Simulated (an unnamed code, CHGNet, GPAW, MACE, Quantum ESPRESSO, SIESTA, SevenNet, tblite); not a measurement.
# SIESTA on CsCl-type MgTl, displaced supercell (54 atoms): settings against a plane-wave reference

Wanted: SIESTA inputs and outputs for CsCl-type MgTl, displaced supercell (54 atoms), checked against a plane-wave reference.

Method: the method is named at each step, in SIESTA 5.4.2.

The database entry behind the starting cell differs from later determinations by our own check (0.1 to 0.3 % short, probably kX units), so it need not match the best structure at ambient conditions.

## (1) Starting point

The cell holds 54 atoms: 27 Mg and 27 Tl. Cell: a = 10.884 Å, b = 10.884 Å, c = 10.884 Å, α = 90.0°, β = 90.0°, γ = 90.0°. It derives from MgTl (CsCl-type), repeated 3×3×3. CsCl-type MgTl (a = 3.628 Å), 3 x 3 x 3 conventional cells; every coordinate displaced by a Gaussian of 0.05 Å. Then every atom was moved at random, 0.03 Å r.m.s. a Cartesian component.

The yardstick, on the same geometry:

```
method                 : Kohn-Sham DFT, PBE, SSSP efficiency 1.3.0 pseudopotentials, plane waves (Quantum ESPRESSO 7.5); sssp-pbe-1.3.0-efficiency, cutoffs 45/360 Ry, Γ point
r.m.s. force component : 0.128 eV/Å
longest force          : 0.5535 eV/Å
pressure               : 5.686 GPa
time                   : 1.8 min on 4 MPI ranks of Arm Neoverse V1, shared host
CPU time               : 7.3 min
```

## (2) PBE, DZP, shift 0.01 Ry, mesh 500 Ry

Method: Kohn-Sham DFT, PBE, PseudoDojo 0.4.1 norm-conserving pseudopotentials (converted to PSML), numerical atomic orbitals (DZP), diagonalisation.

The .psml files are PseudoDojo norm-conserving potentials that we converted to this format, checked against plane waves on the same files for H, C, O, Si, Ge and Ca alone.

File input.fdf:

```
SystemLabel cell
NumberOfAtoms 54
NumberOfSpecies 2
%block ChemicalSpeciesLabel
  1 12 Mg
  2 81 Tl
%endblock ChemicalSpeciesLabel
LatticeConstant 1.0 Ang
%block LatticeVectors
  10.88400 0.00000 0.00000
  0.00000 10.88400 0.00000
  0.00000 0.00000 10.88400
%endblock LatticeVectors
PAO.BasisSize DZP
PAO.EnergyShift 0.01 Ry
XC.Functional GGA
XC.Authors PBE
MeshCutoff 500 Ry
%block kgrid_Monkhorst_Pack
  1 0 0 0.0
  0 1 0 0.0
  0 0 1 0.0
%endblock kgrid_Monkhorst_Pack
SolutionMethod diagon
OccupationFunction FD
ElectronicTemperature 580 K
SCF.Mixer.Method Pulay
SCF.Mixer.Weight 0.05
SCF.Mixer.History 8
SCF.Mix Hamiltonian
MaxSCFIterations 300
SCF.DM.Tolerance 1e-04
SCF.H.Tolerance 1.0e-3 eV
WriteForces T
Write.HirshfeldPop T
Write.VoronoiPop T
Write.DM F
Write.H F
XML.Write F
AtomicCoordinatesFormat Fractional
%block AtomicCoordinatesAndAtomicSpecies
  0.00055 0.00123 0.99534 1
  0.16648 0.15948 0.16622 2
  0.99965 0.99845 0.33590 1
  0.16893 0.16894 0.49956 2
  0.99977 0.00533 0.66844 1
  0.16261 0.16754 0.83246 2
  0.98917 0.32823 0.99688 1
  0.15824 0.50399 0.15657 2
  0.00504 0.33456 0.33120 1
  0.15634 0.50281 0.49511 2
  0.99928 0.33274 0.66690 1
  0.16388 0.50498 0.83032 2
  0.00171 0.66656 0.00104 1
  0.16442 0.83144 0.17223 2
  0.00128 0.65828 0.33558 1
  0.16908 0.83661 0.50245 2
  0.99766 0.66705 0.66857 1
  0.17145 0.83859 0.83513 2
  0.33810 0.00067 0.00020 1
  0.50065 0.17438 0.15208 2
  0.33775 0.00646 0.33014 1
  0.50111 0.16691 0.49586 2
  0.33668 0.99846 0.65822 1
  0.50079 0.16731 0.85188 2
  0.33258 0.33004 0.99295 1
  0.49906 0.50829 0.17045 2
  0.33510 0.33167 0.33050 1
  0.50017 0.50664 0.49915 2
  0.33598 0.33768 0.66686 1
  0.48980 0.49529 0.82946 2
  0.33412 0.67424 0.00042 1
  0.49858 0.83485 0.16173 2
  0.33822 0.65840 0.33346 1
  0.49489 0.83473 0.50617 2
  0.33761 0.66898 0.67115 1
  0.49433 0.83455 0.82120 2
  0.66888 0.00847 0.99656 1
  0.83289 0.16979 0.15575 2
  0.67013 0.99806 0.33247 1
  0.83682 0.17243 0.50393 2
  0.67405 0.99909 0.67054 1
  0.83214 0.16378 0.82930 2
  0.67059 0.33595 0.00024 1
  0.83920 0.50070 0.16614 2
  0.66549 0.32681 0.32997 1
  0.82662 0.49869 0.50840 2
  0.66095 0.32621 0.66066 1
  0.83158 0.49661 0.84573 2
  0.66598 0.66504 0.99507 1
  0.82816 0.83607 0.17107 2
  0.66979 0.66369 0.32759 1
  0.83573 0.83413 0.49758 2
  0.67057 0.66710 0.66688 1
  0.83398 0.83373 0.83483 2
%endblock AtomicCoordinatesAndAtomicSpecies
```

On the command line:

```console
OMP_NUM_THREADS=1 mpirun -np 2 siesta < input.fdf > output.txt
```

Log:

```text
Version         : 5.4.2
reinit: System Name:
reinit: System Label: cell
initatom: Reading input for the pseudopotentials and atomic orbitals ----------
Species number:   1 Atomic number:   12 Label: Mg
Species number:   2 Atomic number:   81 Label: Tl
Ground state valence configuration (from tables):   3s02  3p00  3d00  4f00
Ground state valence configuration (from tables):   6s02  6p01  6d00  5f00
---- Processing specs for species: Mg
GGA--PBE XC_GGA_X_PBE--XC_GGA_C_PBE pb
Semicore shell(s) with  8 electrons included in the valence for Mg
---- Processing specs for species: Tl
GGA--PBE XC_GGA_X_PBE--XC_GGA_C_PBE pb
Semicore shell(s) with 10 electrons included in the valence for Tl
Semicore shell(s): 2s 2p
Fallback to non-perturbative polarization scheme for Mg
Please see the manual if this is not desired in principle
Semicore shell(s): 5d
Fallback to non-perturbative polarization scheme for Tl
Please see the manual if this is not desired in principle
Mg pseudopotential only contains V_ls up to l=1 -- lmxkb reset.
Tl pseudopotential only contains V_ls up to l=2 -- lmxkb reset.
Using PAO.SplitTailNorm
%block ChemicalSpeciesLabel
    1   12 Mg                      # Species index, atomic number, species label
    2   81 Tl                      # Species index, atomic number, species label
%endblock ChemicalSpeciesLabel
%block PAO.Basis                 # Define Basis set
Mg                    4                    # Species label, number of l-shells
 n=2   0   1                         # n, l, Nzeta
   2.332
   1.000
 n=3   0   2                         # n, l, Nzeta
   7.124      5.248
   1.000      1.000
 n=2   1   1                         # n, l, Nzeta
   2.593
   1.000
 n=3   1   1                         # n, l, Nzeta
   7.124
   1.000
Tl                    4                    # Species label, number of l-shells
 n=6   0   2                         # n, l, Nzeta
   5.831      4.231
   1.000      1.000
 n=6   1   2                         # n, l, Nzeta
   8.514      6.355
   1.000      1.000
 n=5   2   1                         # n, l, Nzeta
   3.944
   1.000
 n=6   2   1                         # n, l, Nzeta
   8.514
   1.000
%endblock PAO.Basis
coor:   Atomic-coordinates input format  =     Fractional
siesta: System type = bulk
initatomlists: Number of atoms, orbitals, and projectors:     54   729   702
siesta: ******************** Simulation parameters ****************************
Total number of electrons:   621.000000
Total ionic charge:   621.000000
 Kpoints in:            1 . Kpoints trimmed:            1
siesta: k-grid: Number of k-points = 1
siesta: k-points from Monkhorst-Pack grid
siesta: k-cutoff (effective) =     5.442 Ang
siesta: k-point supercell and displacements
siesta: k-grid:     1     0     0      0.000
siesta: k-grid:     0     1     0      0.000
siesta: k-grid:     0     0     1      0.000
                     ====================================
                        Single-point calculation
                     ====================================
outcell: Unit cell vectors (Ang):
       10.884000    0.000000    0.000000
        0.000000   10.884000    0.000000
        0.000000    0.000000   10.884000
outcell: Cell vector modules (Ang)   :   10.884000   10.884000   10.884000
outcell: Cell angles (23,13,12) (deg):     90.0000     90.0000     90.0000
outcell: Cell volume (Ang**3)        :   1289.3345
Gamma-point calculation with multiply-connected orbital pairs
Gamma-point calculation with multiply-connected orbital pairs
Folding of H and S implicitly performed
Folding of H and S implicitly performed
new_DM -- step:     1
Initializing Density Matrix...
Attempting to read DM from file... Failed...
DM filled with atomic data:
InitMesh: MESH = 150 x 150 x 150 = 3375000
InitMesh: Mesh cutoff (required, used) =   500.000   524.937 Ry
stepf: Fermi-Dirac step function
        iscf     Eharris(eV)        E_KS(eV)     FreeEng(eV)     dDmax    Ef(eV) dHmax(eV)
   scf:    1   -88162.369099   -88256.993873   -88257.507226  1.324690 -3.276085  4.209198
   scf:    2   -88259.255013   -88258.158741   -88258.679880  0.019125 -3.284309  3.749174
   scf:    3   -88262.655574   -88260.485407   -88261.017012  0.045536 -3.306649  3.267869
   scf:    4   -88265.756256   -88263.797435   -88264.344893  0.160550 -3.386028  1.007205
   scf:    5   -88263.858120   -88263.839804   -88264.380799  0.011825 -3.388048  0.507940
   scf:    6   -88263.985752   -88263.918664   -88264.454579  0.008812 -3.381925  0.378459
[...]
scf:   15   -88263.983799   -88263.983730   -88264.522678  0.000139 -3.373809  0.001515
   scf:   16   -88263.983684   -88263.983708   -88264.522680  0.000067 -3.374063  0.001025
   scf:   17   -88263.983692   -88263.983700   -88264.522680  0.000019 -3.374134  0.000914
SCF Convergence by DM+H criterion
max |DM_out - DM_in|         :     0.0000192276
max |H_out - H_in|      (eV) :     0.0009143591
SCF cycle converged after 17 iterations
Using DM_out to compute the final energy and forces
siesta: E_KS(eV) =           -88263.9837
siesta: E_KS - E_eggbox =    -88263.9837
siesta: Atomic forces (eV/Ang):
     1   -0.107844   -0.072451    0.128391
     2   -0.042005    0.011937   -0.153157
     3   -0.114525    0.178012   -0.035079
     4    0.086451   -0.070577    0.024823
     5   -0.047297   -0.055058   -0.118272
     6    0.186594   -0.035131   -0.001330
[...]
52    0.171959   -0.180219    0.039824
    53   -0.052450   -0.039600    0.078084
    54    0.127116   -0.182391    0.028731
----------------------------------------
   Tot    0.054481    0.072324   -0.117617
----------------------------------------
   Max    0.569015
   Res    0.153818    sqrt( Sum f_i^2 / 3N )
----------------------------------------
   Max    0.569015    constrained
Stress tensor Voigt[x,y,z,yz,xz,xy] (kbar):      -81.01      -80.78      -81.96       -2.55        0.76       -0.10
(Free)E + p*V (eV/cell)   -88199.1367
Target enthalpy (eV/cell)   -88264.5227
siesta: Program's energy decomposition (eV):
siesta: Ebs     =    -16766.304997
siesta: Eions   =    102550.337548
siesta: Ena     =      6640.769233
siesta: Ekin    =     47696.917657
siesta: Enl     =    -20733.726269
siesta: DEna    =       587.909745
siesta: DUscf   =        17.620296
siesta: Ex      =    -18692.699957
siesta: Ec      =     -1230.436856
siesta: Exc     =    -19923.136813
siesta: Eharris =    -88263.983692
siesta: Etot    =    -88263.983700
siesta: FreeEng =    -88264.522680
siesta: Final energy (eV):
siesta:  Band Struct. =  -16766.304997
siesta:       Kinetic =   47696.917657
siesta:       Hartree =   22674.851267
siesta:         Exch. =  -18692.699957
siesta:         Corr. =   -1230.436856
siesta:   Exch.-corr. =  -19923.136813
siesta:  Ion-electron =  -94620.884541
siesta:       Ion-ion =  -44091.731269
siesta:         Total =  -88263.983700
siesta:         Fermi =      -3.374134
siesta: Stress tensor (static) (eV/Ang**3):
siesta:    -0.050563   -0.000061    0.000477
siesta:    -0.000061   -0.050418   -0.001589
siesta:     0.000477   -0.001589   -0.051158
siesta: Cell volume =       1289.334487 Ang**3
siesta: Pressure (static):
siesta:                Solid            Molecule  Units
siesta:           0.00055233          0.00050813  Ry/Bohr**3
siesta:           0.05071295          0.04665423  eV/Ang**3
siesta:          81.25109833         74.74831979  kBar
    Orbital volume contribution        =          56.984142 eV
    (Free)E + p_basis*V_orbitals       =      -88207.538538 eV
    (Free)Eharris+ p_basis*V_orbitals  =      -88207.538530 eV
Hirshfeld Atomic Populations:
Atom #   charge [q] valence [e]  Species
     1     0.085993    9.914007  Mg
     2    -0.083916   13.083916  Tl
     3     0.088319    9.911681  Mg
     4    -0.093823   13.093823  Tl
     5     0.084249    9.915751  Mg
     6    -0.078565   13.078565  Tl
     7     0.082983    9.917017  Mg
     8    -0.083117   13.083117  Tl
     9     0.088606    9.911394  Mg
    10    -0.082900   13.082900  Tl
    11     0.086974    9.913026  Mg
    12    -0.084260   13.084260  Tl
[...]
--------------------
 Total     0.000008
Voronoi Atomic Populations:
Atom #   charge [q] valence [e]  Species
[...]
49     0.116646    9.883354  Mg
    50    -0.113037   13.113037  Tl
    51     0.119123    9.880877  Mg
    52    -0.115541   13.115541  Tl
    53     0.116727    9.883273  Mg
    54    -0.117704   13.117704  Tl
--------------------
 Total     0.000009
```

Banners, paths, timers and routine set-up lines are dropped from the logs unmarked, and long logs keep their key lines alone; longer cuts are marked.

Numbers from this run, and their distance from the reference:

* r.m.s. force component: 0.1538 eV/Å
* r.m.s. difference of force components: 34.61 meV/Å
* longest difference of force vectors: 120.4 meV/Å
* force difference over r.m.s. force: 27.03 %
* slope of forces against the reference's: 1.185
* correlation of force components: 0.9865
* pressure: 8.125 GPa
* pressure difference: 2.439 GPa

This run lies far from the reference in forces at the same functional. Basis and potentials both differ; the latter hold 621 valence electrons against the reference's 405.

Length of the force difference by element (eV/Å):

| element | atoms | mean | most |
| --- | --- | --- | --- |
| Mg | 27 | 0.065 | 0.12 |
| Tl | 27 | 0.043 | 0.088 |

A closer look about Tl50, picked at random: 15 atoms, nearest first, numbered in the order of the input, with positions taken from that point.

| atom | x | y | z | distance (Å) | bonds | Hirshfeld charge (e) | Fx | Fy | Fz (eV/Å) |
| --- | --- | --- | --- | --- | --- | --- | --- | --- | --- |
| Tl50 | 0.00 | 0.00 | 0.00 | 0.00 | 14 | -0.09 | 0.199 | -0.075 | -0.156 |
| Mg39 | -1.72 | 1.76 | 1.76 | 3.03 | 14 | 0.09 | -0.165 | 0.209 | 0.064 |
| Mg51 | -1.72 | -1.88 | 1.70 | 3.06 | 14 | 0.09 | -0.027 | 0.056 | 0.187 |
| Mg3 | 1.87 | 1.77 | 1.79 | 3.13 | 14 | 0.09 | -0.115 | 0.178 | -0.035 |
| Mg37 | -1.73 | 1.88 | -1.90 | 3.18 | 14 | 0.09 | -0.030 | -0.395 | 0.088 |
| Mg49 | -1.77 | -1.86 | -1.92 | 3.20 | 14 | 0.09 | -0.061 | 0.117 | 0.014 |
| Mg13 | 1.89 | -1.84 | -1.85 | 3.22 | 14 | 0.08 | -0.187 | 0.266 | -0.175 |
| Mg1 | 1.88 | 1.80 | -1.91 | 3.23 | 14 | 0.09 | -0.108 | -0.072 | 0.128 |
| Mg15 | 1.88 | -1.94 | 1.79 | 3.24 | 14 | 0.08 | -0.252 | 0.329 | 0.039 |
| Tl52 | 0.08 | -0.02 | 3.55 | 3.55 | 14 | -0.09 | 0.172 | -0.180 | 0.040 |
| Tl32 | -3.59 | -0.01 | -0.10 | 3.59 | 14 | -0.08 | 0.004 | 0.072 | -0.031 |
| Tl38 | 0.05 | 3.63 | -0.17 | 3.64 | 14 | -0.09 | 0.189 | -0.093 | 0.113 |
| Tl44 | 0.12 | -3.65 | -0.05 | 3.65 | 14 | -0.09 | -0.077 | -0.073 | 0.101 |
| Tl14 | 3.66 | -0.05 | 0.01 | 3.66 | 14 | -0.08 | 0.077 | -0.050 | -0.038 |
| Tl54 | 0.06 | -0.03 | -3.66 | 3.66 | 14 | -0.09 | 0.127 | -0.182 | 0.029 |

Forces lie 27 % from the reference's.

## (3) PBE, DZP, shift 0.01 Ry, mesh 200 Ry

Method: Kohn-Sham DFT, PBE, PseudoDojo 0.4.1 norm-conserving pseudopotentials (converted to PSML), numerical atomic orbitals (DZP), diagonalisation.

input.fdf: that of step 2 with these lines changed.

```diff
@@ -17,3 +17,3 @@
 XC.Authors PBE
-MeshCutoff 500 Ry
+MeshCutoff 200 Ry
 %block kgrid_Monkhorst_Pack
```

On the command line:

```console
OMP_NUM_THREADS=1 siesta < input.fdf > output.txt
```

Log:

```text
Version         : 5.4.2
reinit: System Name:
reinit: System Label: cell
initatom: Reading input for the pseudopotentials and atomic orbitals ----------
Species number:   1 Atomic number:   12 Label: Mg
Species number:   2 Atomic number:   81 Label: Tl
Ground state valence configuration (from tables):   3s02  3p00  3d00  4f00
Ground state valence configuration (from tables):   6s02  6p01  6d00  5f00
---- Processing specs for species: Mg
GGA--PBE XC_GGA_X_PBE--XC_GGA_C_PBE pb
Semicore shell(s) with  8 electrons included in the valence for Mg
[... lines left out ...]
stepf: Fermi-Dirac step function
        iscf     Eharris(eV)        E_KS(eV)     FreeEng(eV)     dDmax    Ef(eV) dHmax(eV)
[... lines left out ...]
SCF Convergence by DM+H criterion
[... lines left out ...]
SCF cycle converged after 17 iterations
[... lines left out ...]
   Max    0.564736
[... lines left out ...]
   Max    0.564736    constrained
Stress tensor Voigt[x,y,z,yz,xz,xy] (kbar):      -82.19      -81.95      -83.06       -2.51        0.78       -0.08
[... lines left out ...]
siesta: FreeEng =    -88265.044691
[... lines left out ...]
siesta:   Exch.-corr. =  -19923.689785
siesta:  Ion-electron =  -94620.998829
siesta:       Ion-ion =  -44091.913685
siesta:         Total =  -88264.505721
siesta:         Fermi =      -3.373913
siesta: Stress tensor (static) (eV/Ang**3):
siesta:    -0.051298   -0.000049    0.000484
siesta:    -0.000049   -0.051149   -0.001566
siesta:     0.000484   -0.001566   -0.051844
siesta: Cell volume =       1289.334487 Ang**3
siesta: Pressure (static):
siesta:                Solid            Molecule  Units
siesta:           0.00056015          0.00050564  Ry/Bohr**3
siesta:           0.05143027          0.04642585  eV/Ang**3
siesta:          82.40037256         74.38241566  kBar
    Orbital volume contribution        =          56.984142 eV
    (Free)E + p_basis*V_orbitals       =      -88208.060549 eV
    (Free)Eharris+ p_basis*V_orbitals  =      -88208.060541 eV
Hirshfeld Atomic Populations:
Atom #   charge [q] valence [e]  Species
     1     0.086077    9.913923  Mg
     2    -0.084012   13.084012  Tl
     3     0.088494    9.911506  Mg
     4    -0.093947   13.093947  Tl
     5     0.084310    9.915690  Mg
     6    -0.078676   13.078676  Tl
[...]
--------------------
 Total     0.000013
Voronoi Atomic Populations:
Atom #   charge [q] valence [e]  Species
[...]
51     0.120457    9.879543  Mg
    52    -0.117276   13.117276  Tl
    53     0.116479    9.883521  Mg
    54    -0.121638   13.121638  Tl
--------------------
 Total     0.000013
```

Compared with the plane-wave run:

```yaml
r_m_s_force_component: 0.1604 eV/Å
r_m_s_difference_of_force_components: 51.79 meV/Å
longest_difference_of_force_vectors: 225.2 meV/Å
force_difference_over_r_m_s_force: 40.45 %
slope_of_forces_against_the_reference_s: 1.203
correlation_of_force_components: 0.9605
pressure: 8.24 GPa
pressure_difference: 2.554 GPa
energy_less_the_same_level_run_s: -9.667 meV/atom
r_m_s_force_difference_from_the_same_level_run: 35.4 meV/Å
```

This run lies far from the reference in forces at the same functional. Basis and potentials both differ; the latter hold 621 valence electrons against the reference's 405.

Against the first run (27 %), the force difference from the reference is 40 %: the grid matters here.

The difference per atom is largest on Mg (0.11 eV/Å on average, against 0.043 on Tl). The forces add up to 0.66 eV/Å instead of zero, usually a sign of too coarse a grid.

(Continued in part 2 of 2.)

[Also dropped from logs without a mark: logging warnings of Python, and SIESTA's first energy breakdown and zero terms.]

[Logs are printed without paths, hosts, clocks, repeated set-up lines and the standing remarks that a program may print on its own settings, such as how far it seeks lower states.]

[Hosts, paths, dates, database ids (printed as entryN), source tags and the programs' standing remarks are cut or masked in the printed files.]
